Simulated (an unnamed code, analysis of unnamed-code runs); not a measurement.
# AlP (F-43m): V_P, q = 0, part 2 of 2

One charge state (0) of a vacancy in AlP (F-43m), run in a cell of 250 host atoms with 1 P taken out.

unnamed code; plane-wave PAW DFT, LDA; relaxation and single points of a defect supercell.

So far: The starting structure; Geometry, LDA.

## Step 3: Single point

Level of this step: plane-wave PAW DFT, LDA; single point of a neutral defect supercell on the structure relaxed with LDA (unnamed code).

This run also reports how far each state near the gap is spread, and the spin density at the nuclei.

File q0_M1.point/input.yaml:

```yaml
crystal:
  checkpoint: "../q0_M1.relax_smeared.run"
  host: checkpoint
basis:
  ecutwfc: 420
  xc_grid: 2
hamiltonian:
  xc: lda
kpoints:
  mp_grid: { grid: [1, 1, 1] }
magnetization:
  spin_polarized: true
  initial_magnetization: 1
  spin_locking: { lock_magnetization: hard }
scf:
  occupations: { method: fermi_dirac, width: 0.01 }
  max_iter: 80
output:
  forces: true
  eigenvalues: true
  charged_corrections:
    epsilon: 8.28
    static_epsilon: 10.4
    defect_position: [0.25, 0.65, 0.45]
  eigenstates: { localisation: true }
  populations: true
  efg: {}
  band_densities: [{ bands: [v1, v1] }, { bands: [c1, c1] }]
  write_density: true
  write_potential: true
  volumetric_format: npy
  elf: true
checkpoint:
  write: "../q0_M1.point.run"
  compress: false
  write_wavefunctions: false
  write_every: 100000
```

Run with:

```bash
$ dft run input.yaml --threads 4 --pin off --max-ram 18841MiB --backend cpu --events-out ev --progress --plain --runs-dir out
```

Numbers of over 12 decimals in the logs are rounded to 6 here.

Output:

```text
[...]
Warning: at least one further symmetry operation maps every atom of the structure, as the run holds it, onto an atom to within 2.42e-5 (fractional), and is not used: no operation is sought that the atoms, as the run holds them, miss by more than 2.00e-5, [...]
crystal.checkpoint: the structure is that of <dir>, a `relax` run, at its step 6: its result, under lda at a charge of 0 e; 249 atoms read, 0 with a starting moment; no density is read with it (checkpoint.read); crystal.structure_sha256 for this input is
[...]
Crystal: 249 atoms, lattice volume = 5013.590 Å³
Basis set: ecut = 420 eV, 98069 PW (Γ), exchange–correlation on 270×270×270 points (8 copies of the dense FFT grid, shifted against one another)
Bands: 747, of which v1, the nominal top of the filled ones, is band 498 counted from 1 (497 counted from 0)
Symmetry: 1 space group operations
[...]
k-points: 1
[...]
Starting moments: Σ|m| = 1 μB on 249 of 249 sites
[...]
SCF iter   1: F=—  HF=-154330.119938 eV  |F-HF|=—  |Δ(HF+E_count)|=         —  Δρ=2.43e-2 (↑2.42e-2 ↓2.43e-2)  dr2=1.67e2  dr2_m=3.91e-4  M=1.000 μB ∫|m|=1.000 μB  β_m=0.30  ethr=3.10e-3  ⟨swp⟩=9.0  Hψ=8762  notcnv=0  defer=268
[...]
spin=Collinear: Resta preconditioning applied to the charge; magnetization (m = ρ↑ − ρ↓) channel mixes plain (no charge-response kernel on spin).
SCF iter   2: F=—  HF=-154296.425196 eV  |F-HF|=—  |Δ(HF+E_count)|=    3.37e1  Δρ=1.68e-2 (↑1.67e-2 ↓1.68e-2)  dr2=7.46e1  dr2_m=2.24e-4  M=1.000 μB ∫|m|=1.000 μB  β_m=0.60  ethr=3.10e-3  ⟨swp⟩=3.0  Hψ=2512  notcnv=0  defer=470
[...]
SCF iter  10: F=-154271.283786 eV  HF=-154271.283786 eV  |F-HF|=7.33e-8  |Δ(HF+E_count)|=   1.91e-8  Δρ=3.08e-7 (↑3.08e-7 ↓2.93e-7)  dr2=9.36e-8  dr2_m=7.85e-11  M=1.000 μB ∫|m|=1.007 μB  ethr=1.01e-11  ⟨swp⟩=33.0  Hψ=19079  notcnv=0
SCF 1 converged in 10 iterations: F = -154271.283786 eV  dr2 = 9.36e-8
[...]
SCF converged after 10 iterations
Stability checked in part: among states of this total moment the steps that led to this state did not find it unstable. No probe was made; neither looks for a lower state of another moment (fixed_total_moment; see scf.lower_state_search)
Magnetization: 1.0000 μB (498.0000 up, 497.0000 down)
Absolute magnetization: 1.0086 μB (∫|ρ↑−ρ↓|, with the PAW one-centre terms)
[...]
Per-site moments (μB) at R_I (Å): [(0.00108365, 0.969817), (0.000495738, 0.969768), (0.00105897, 0.969707), [... 246 left out ...]
Free energy (F): -154271.283786 eV
[...]
Internal energy: -154271.259354 eV  (E = F + TS)
E sigma→0 (E₀):  -154271.271570 eV
Entropy (-TS):   -0.024431 eV (-0.098 meV/atom)
Fermi energy:    6.634851 (↑ 6.634851, ↓ 5.811113) eV
[...]
--- Forces (eV/Å), atoms counted from 1 ---
  atom   1  Al     0.00109946     0.00065063    -0.00095695
  atom   2  P      0.00007322     0.00037534     0.00007053
  [... 35 atoms left out ...]
  atom  38  P      0.00001411     0.00007803     0.00042306
  [... 7 atoms left out ...]
  atom  46  P      0.00003699     0.00022005    -0.00020500
  [... 31 atoms left out ...]
  atom  78  P      0.00073309     0.00054992     0.00034207
  [... 6 atoms left out ...]
  atom  85  Al    -0.00140999    -0.00073536    -0.00054346
  atom  86  Al    -0.00000845     0.00145890    -0.00001052
  atom  87  P     -0.00005119     0.00028524    -0.00064788
  [... 5 atoms left out ...]
  atom  93  P      0.00062062     0.00055126     0.00056129
  atom  94  Al    -0.00006544    -0.00010513     0.00073893
  atom  95  P     -0.00042195    -0.00040872     0.00043392
  [... 38 atoms left out ...]
  atom 134  Al     0.00172396    -0.00124875    -0.00150043
  [... 115 atoms left out ...]
  max |Σ_I F_I| component: 1.02e-5 eV/Å
--- PAW observables at the nuclei: V_zz in 10²¹ V/m², potentials from the cell's mean, atoms counted from 1 ---
  [... 74 lines on atoms farther from the defect left out ...]
  atom  38  P  V_zz =    +2.252998   η = 0.0565   by run symmetry: allowed
            electrostatic potential = -1493.603018 V   contact ρ = 15877.635242 e/Å³   contact ρ_s (e/Å³): all electrons +0.056857, valence +0.054554
  [... 14 lines on atoms farther from the defect left out ...]
  atom  46  P  V_zz =    +2.252553   η = 0.0563   by run symmetry: allowed
[...]
atom  78  P  V_zz =    +2.253108   η = 0.0571   by run symmetry: allowed
[...]
atom  85  Al V_zz =    +4.257678   η = 0.0013   by run symmetry: allowed
[...]
atom  86  Al V_zz =    +4.261207   η = 0.0014   by run symmetry: allowed
[...]
atom  87  P  V_zz =    +2.252508   η = 0.0566   by run symmetry: allowed
[...]
atom  93  P  V_zz =    +2.252747   η = 0.0573   by run symmetry: allowed
[...]
atom  94  Al V_zz =    +4.263679   η = 0.0010   by run symmetry: allowed
[...]
atom  95  P  V_zz =    +2.252130   η = 0.0568   by run symmetry: allowed
[...]
atom 134  Al V_zz =    +4.297340   η = 0.0002   by run symmetry: allowed
[...]
--- Band table (eV) ---
[...]
--- Löwdin populations: 249 sites ---
  site symbol       q [e]    m [muB]
     0     Al      2.6205     0.0059
     1      P      5.3237     0.0017
  [... 35 atoms left out ...]
    37      P      5.3065     0.0021
  [... 7 atoms left out ...]
    45      P      5.3065     0.0021
  [... 31 atoms left out ...]
    77      P      5.3065     0.0021
  [... 6 atoms left out ...]
    84     Al      2.6924     0.0063
    85     Al      2.6922     0.0063
    86      P      5.3065     0.0021
  [... 5 atoms left out ...]
    92      P      5.3065     0.0021
    93     Al      2.6921     0.0063
    94      P      5.3065     0.0021
  [... 38 atoms left out ...]
   133     Al      2.6907     0.0061
  [... 115 atoms left out ...]
  spilling = 0.007352 (of n_electrons = 995.000000)
--- Band densities, each state counted as filled ---
  window                                       electrons  max residual (eV)  cut levels
  bands: [v1, v1]                    1.000000 + 1.000000             9.5e-5           2
  bands: [c1, c1]                    1.000000 + 1.000000             9.5e-5           2
```

It took 9.6 min on 4 threads of Arm Neoverse V1, shared host; peak memory 9.5 GiB; 38 min of CPU time.

States next to the filling edge at the first k-point, on the run's own zero (eigenstates.tsv). The participation number counts the atoms that a state is spread over, of 249; bands count from 0.

```tsv
spin	band	energy (eV)	occupation	participation	largest share on	share
down	491	4.661	1.00	135.3	P241	0.02
down	492	4.666	1.00	121.6	P89	0.02
down	493	4.666	1.00	121.3	P56	0.02
down	494	4.969	1.00	175.8	P209	0.01
down	495	4.969	1.00	177.2	P219	0.01
down	496	4.969	1.00	175.2	P201	0.01
down	497	6.655	0.00	194.0	Al85	0.01
down	498	6.655	0.00	194.1	Al37	0.01
down	499	6.662	0.00	185.8	Al23	0.01
down	500	6.662	0.00	186.8	Al23	0.01
down	501	6.662	0.00	179.8	Al23	0.01
up	491	4.659	1.00	135.3	P241	0.02
up	492	4.663	1.00	121.7	P89	0.02
up	493	4.663	1.00	121.5	P56	0.02
up	494	4.967	1.00	175.8	P209	0.01
up	495	4.967	1.00	177.2	P219	0.01
up	496	4.967	1.00	175.3	P201	0.01
up	497	6.644	0.29	193.7	Al85	0.01
up	498	6.644	0.29	193.8	Al37	0.01
up	499	6.653	0.14	186.5	Al23	0.01
up	500	6.653	0.14	187.6	Al23	0.01
up	501	6.653	0.14	180.4	Al23	0.01
```

Löwdin populations of the atoms near the centre, and their excess over far atoms of the same element, which can also hold differences between inequivalent host sites (the log counts sites from 0):

```tsv
atom	distance from the centre (Å)	electrons	excess
Al86	2.28	2.692	0.072
Al94	2.29	2.692	0.072
Al85	2.29	2.692	0.072
Al134	2.29	2.691	0.070
P87	3.80	5.306	-0.017
P95	3.80	5.306	-0.017
P38	3.80	5.306	-0.017
P46	3.80	5.306	-0.017
```

The atoms' spheres hold 0.18 of the 1 μB, none over 0.01 μB.

Isotropic hyperfine couplings from the contact spin densities (Fermi contact term with core polarisation, no dipolar part), the largest:

```tsv
atom	isotope	distance from the centre (Å)	contact spin density (e/Å³)	A (MHz)
P46	31P	3.80	0.0569	15.3
P36	31P	3.80	0.0569	15.3
P38	31P	3.80	0.0569	15.3
P76	31P	3.80	0.0562	15.1
P84	31P	3.80	0.0561	15.1
P87	31P	3.80	0.0561	15.0
P93	31P	3.80	0.0560	15.0
P78	31P	3.80	0.0560	15.0
P125	31P	3.80	0.0558	15.0
P95	31P	3.80	0.0558	15.0
```

Electrostatic potential energy in the ac plane at fractional y = 0.650, through the centre, with atoms of P within 0.45 Å of it. With pseudopotentials it is smooth inside the atoms' cores, unlike the true potential.

Values in eV, 13 rows by 16 columns, each cell a mean:
```
  0   7   7  -2   2   7   7  -2   3   7   6  -3   4   7   5  -3
-25 -17   8   5 -29 -12   8   3 -32  -7   8   0 -33  -3   8  -3
 -6 -18   2  -4  -8 -16   3  -4 -10 -13   2  -4 -12 -10   1  -4
 -1   7   9   4  -1   7   9   3  -1   8   8   2   0   8   8   0
-27 -37   4   3 -35 -30   5   2 -40 -23   5   0 -44 -17   5  -4
  0   1   5  -6  -1   1   5  -4   2   3   4  -5   2   4   3  -5
-17  -8   8   8   7   9   9   2 -22   1   9   1 -21   3   9  -2
-11 -29   2  -3   5   9   3  -3 -22 -19   2  -2 -25 -15   2  -3
  0   7   8   1   0   8   7   0   2   8   7   0   4   8   7  -1
-30 -29   6   4 -35 -24   7   2 -42 -15   7   0 -43 -10   7  -4
 -2  -6   4  -5  -1  -4   3  -5  -2  -3   3  -5  -3  -2   1  -5
 -9   2   9   5 -10   4   9   3 -10   6   9   1  -9   7   9   0
-21 -36   3   1 -26 -30   4   0 -32 -25   4  -1 -36 -18   3  -3
```
Columns run along a (16.0 Å, from fractional 0.00 to 0.83 of the cell; values clipped at the 3rd and 97th percentile), rows up along c (19.2 Å). Atoms in or near the plane, at fractional coordinates: P at (0.05, 0.05), P at (0.05, 0.25), P at (0.05, 0.45), P at (0.05, 0.65), P at (0.05, 0.85), P at (0.25, 0.05), P at (0.25, 0.25), P at (0.25, 0.65), P at (0.25, 0.85), P at (0.45, 0.05), P at (0.45, 0.25), P at (0.45, 0.45), P at (0.45, 0.65), P at (0.45, 0.85) and more.

ELF in the ac plane at fractional y = 0.650, through the centre, with atoms of P within 0.45 Å of it. It is the smooth field of the valence electrons, not physical close to the nuclei.

Values, 13 rows by 16 columns, each cell a mean:
```
0.60 0.41 0.36 0.42 0.60 0.39 0.36 0.45 0.59 0.37 0.36 0.48 0.57 0.36 0.37 0.51
0.63 0.51 0.29 0.58 0.59 0.52 0.26 0.65 0.54 0.52 0.25 0.70 0.50 0.51 0.25 0.73
0.70 0.59 0.77 0.43 0.71 0.62 0.73 0.44 0.68 0.65 0.68 0.47 0.66 0.69 0.62 0.53
0.73 0.39 0.13 0.54 0.70 0.31 0.14 0.61 0.69 0.28 0.17 0.67 0.65 0.24 0.20 0.71
0.62 0.45 0.56 0.56 0.53 0.52 0.52 0.63 0.46 0.59 0.48 0.69 0.40 0.65 0.44 0.72
0.61 0.51 0.63 0.48 0.70 0.57 0.52 0.41 0.61 0.50 0.49 0.43 0.60 0.50 0.47 0.46
0.71 0.50 0.25 0.43 0.73 0.42 0.19 0.68 0.63 0.42 0.17 0.71 0.61 0.40 0.20 0.74
0.71 0.54 0.82 0.52 0.71 0.69 0.62 0.63 0.61 0.67 0.64 0.59 0.58 0.71 0.61 0.63
0.66 0.37 0.21 0.49 0.74 0.34 0.28 0.67 0.60 0.28 0.25 0.59 0.58 0.26 0.27 0.61
0.60 0.48 0.44 0.58 0.54 0.52 0.40 0.65 0.44 0.59 0.35 0.70 0.42 0.59 0.34 0.73
0.63 0.59 0.67 0.39 0.64 0.57 0.64 0.40 0.65 0.59 0.58 0.44 0.64 0.62 0.56 0.46
0.77 0.45 0.12 0.57 0.75 0.41 0.12 0.65 0.72 0.35 0.15 0.72 0.67 0.29 0.18 0.75
0.66 0.49 0.71 0.54 0.60 0.56 0.65 0.59 0.53 0.62 0.59 0.65 0.46 0.70 0.54 0.70
```
Columns run along a (16.0 Å, from fractional 0.00 to 0.83 of the cell), rows up along c (19.2 Å). Atoms in or near the plane, at fractional coordinates: P at (0.05, 0.05), P at (0.05, 0.25), P at (0.05, 0.45), P at (0.05, 0.65), P at (0.05, 0.85), P at (0.25, 0.05), P at (0.25, 0.25), P at (0.25, 0.65), P at (0.25, 0.85), P at (0.45, 0.05), P at (0.45, 0.25), P at (0.45, 0.45), P at (0.45, 0.65), P at (0.45, 0.85) and more.

Valence density in the ac plane at fractional y = 0.650, through the centre, with atoms of P within 0.45 Å of it. It is the smooth field of the valence electrons, not physical close to the nuclei.

Values in e/Å³, 13 rows by 16 columns, each cell a mean:
```
0.24 0.17 0.14 0.18 0.23 0.16 0.14 0.19 0.23 0.15 0.14 0.21 0.22 0.15 0.14 0.21
0.56 0.38 0.12 0.24 0.54 0.35 0.11 0.31 0.52 0.34 0.10 0.37 0.48 0.31 0.10 0.43
0.39 0.46 0.34 0.19 0.41 0.47 0.30 0.20 0.42 0.47 0.27 0.22 0.43 0.47 0.24 0.25
0.37 0.16 0.07 0.20 0.36 0.13 0.07 0.25 0.37 0.11 0.08 0.28 0.34 0.09 0.09 0.32
0.55 0.49 0.27 0.24 0.54 0.50 0.22 0.29 0.52 0.52 0.19 0.34 0.49 0.51 0.17 0.40
0.25 0.28 0.23 0.16 0.25 0.28 0.21 0.18 0.26 0.26 0.19 0.19 0.26 0.25 0.18 0.20
0.53 0.33 0.08 0.07 0.09 0.06 0.06 0.32 0.50 0.23 0.07 0.36 0.48 0.21 0.08 0.40
0.44 0.49 0.37 0.14 0.10 0.07 0.11 0.25 0.45 0.53 0.25 0.27 0.45 0.54 0.23 0.30
0.29 0.13 0.09 0.20 0.29 0.09 0.07 0.24 0.27 0.11 0.10 0.24 0.25 0.10 0.11 0.26
0.57 0.44 0.19 0.24 0.56 0.45 0.17 0.32 0.52 0.43 0.14 0.37 0.50 0.41 0.13 0.43
0.30 0.38 0.28 0.18 0.30 0.36 0.26 0.19 0.34 0.35 0.22 0.20 0.35 0.37 0.22 0.21
0.48 0.24 0.06 0.23 0.48 0.20 0.06 0.28 0.47 0.17 0.07 0.33 0.44 0.14 0.08 0.37
0.50 0.53 0.33 0.22 0.49 0.55 0.28 0.26 0.48 0.56 0.24 0.31 0.46 0.56 0.21 0.36
```
Columns run along a (16.0 Å, from fractional 0.00 to 0.83 of the cell), rows up along c (19.2 Å). Atoms in or near the plane, at fractional coordinates: P at (0.05, 0.05), P at (0.05, 0.25), P at (0.05, 0.45), P at (0.05, 0.65), P at (0.05, 0.85), P at (0.25, 0.05), P at (0.25, 0.25), P at (0.25, 0.65), P at (0.25, 0.85), P at (0.45, 0.05), P at (0.45, 0.25), P at (0.45, 0.45), P at (0.45, 0.65), P at (0.45, 0.85) and more.

From the caveats of place-levels on the LDA run of this state at the zone centre alone, each cut to its opening words:

- charge 0 (1 μB): its only k-point is the zone centre, where a defect's energies can be off by tenths of an eV or more
- charge 0 (1 μB): a band-filling correction moves a carrier to the host's band edge, which changes its energy by -0.128 eV

## Step 4: What came out

| Item | Value |
| --- | --- |
| charge | 0 |
| total moment | 1.00 μB, locked in the input |
| energy gained in the first finished relaxation of this state as set up | 3.63 eV, from the randomly displaced start |
| largest displacement from the ideal sites | 0.07 Å |
| atoms nearest to the centre | Al 2.28, Al 2.29, Al 2.29, Al 2.29, P 3.80, P 3.80, P 3.80, P 3.80, P 3.80, P 3.80, P 3.80, P 3.80, P 3.80, P 3.80 Å |
| states at the filling edge | filled in part |

In words: At charge 0 the cell relaxes by 3.63 eV from its start (a figure that depends in part on that start) in its first finished relaxation; after the last one (LDA) atoms stand up to 0.07 Å from the ideal sites. place-levels (LDA) holds charge 0 at 1 μB, and puts (+1/0) at 1.41 eV (with band filling) above the valence top, with a gap of 1.41 eV. The energy fell by 3.626 eV from the randomly displaced start; against the sites as typed, Al85 ends farthest off, by 0.07 Å, once the mean shift is taken out. Under LDA at the zone centre alone, some levels at the filling edge are filled in part, under a smearing of 0.01 eV. Under LDA at the zone centre alone, the place-levels run that reads this state adds a band-filling term of -0.13 eV, which it does where it finds carriers beyond a band edge of the host. Under LDA the spin or a carrier reads as spread out; as far as it is, those hyperfine couplings shrink as the cell grows and aren't those of a centre alone. Limits: LDA makes the gap too small and tends to spread out bound carriers.

[Logs are printed without paths, hosts, clocks, repeated set-up lines and the standing remarks that a program may print on its own settings, such as how far it seeks lower states.]

[Hosts, paths, dates, database ids (printed as entryN), source tags and the programs' standing remarks are cut or masked in the printed files.]

[A defect's name tells the site on which it was built; relaxed atoms can leave that site.]

[For some hosts the program warned that the k-mesh of the response run may be too coarse for force constants and the static dielectric constant; such warnings are not shown here.]
